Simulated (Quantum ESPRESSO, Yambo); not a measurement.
Two runs on SiC (Moissanite).

```xyz
12
Lattice="3.0810 0.0000 0.0000 -1.5405 2.6682 0.0000 0.0000 0.0000 15.1248" Properties=species:S:1:pos:R:3 pbc="T T T"
Si    0.0000    0.0000    0.0000
Si    0.0000    0.0000    7.5624
Si    0.0000    1.7788    2.5168
Si    1.5405    0.8894   10.0792
Si    1.5405    0.8894    5.0350
Si    0.0000    1.7788   12.5974
C     0.0000    1.7788    0.6231
C     1.5405    0.8894    8.1855
C     1.5405    0.8894    3.1460
C     0.0000    1.7788   10.7084
C     0.0000    0.0000    5.6658
C     0.0000    0.0000   13.2282
```

The cell and positions come from the Crystallography Open Database and are kept as given unless a step says otherwise.

The first (Yambo, G0W0 on PBE, norm-conserving files, 6×6×1 mesh, 207 bands, screening to 122.5 eV, Godby-Needs plasmon pole) moved the gap on the mesh from 2.02 eV to 2.61 eV.

**Question.** What gap does the second give (Yambo, evGW on PBE, norm-conserving files, 6×6×1 mesh, 207 bands, screening to 122.5 eV, Godby-Needs plasmon pole, carried to self-consistency)?

2.92 eV, that is +0.31 eV from the first. Updating W too weakens the screening and widens the gap further.

The 6×6×1 mesh is coarse for this cell, which bears on the long-range parts of exchange and screening.

Measured cost of this study's runs, whether or not they are used above (PBE, SiC, 12 atoms, cutoff 74 Ry), on shared hosts:

| program | run | k-mesh | bands | hardware | runs | wall time |
| --- | --- | --- | --- | --- | --- | --- |
| Quantum ESPRESSO's pw.x | SCF | 6×6×2 | – | 16 MPI ranks of Arm Neoverse V2 | 1 | 12 s |
| Quantum ESPRESSO's pw.x | states at fixed density | 6×6×1 | 207 | 16 MPI ranks of Arm Neoverse V2 | 1 | 16 s |

Each time is that of one step. Some steps read the files of earlier runs, which need not all be listed here.

[Paths, hosts, dates, memory and timing lines, banners, echoed tables and standing remarks are left out of the program output.]

[Logs are printed without paths, hosts, clocks, repeated set-up lines and the standing remarks that a program may print on its own settings, such as how far it seeks lower states.]

[Runs of the session that timed out or met a known fault of the program may be left out.]

[Hosts, paths, dates, database ids (printed as entryN), source tags and the programs' standing remarks are cut or masked in the printed files.]

[This study's Quantum ESPRESSO runs used version 7.5.]
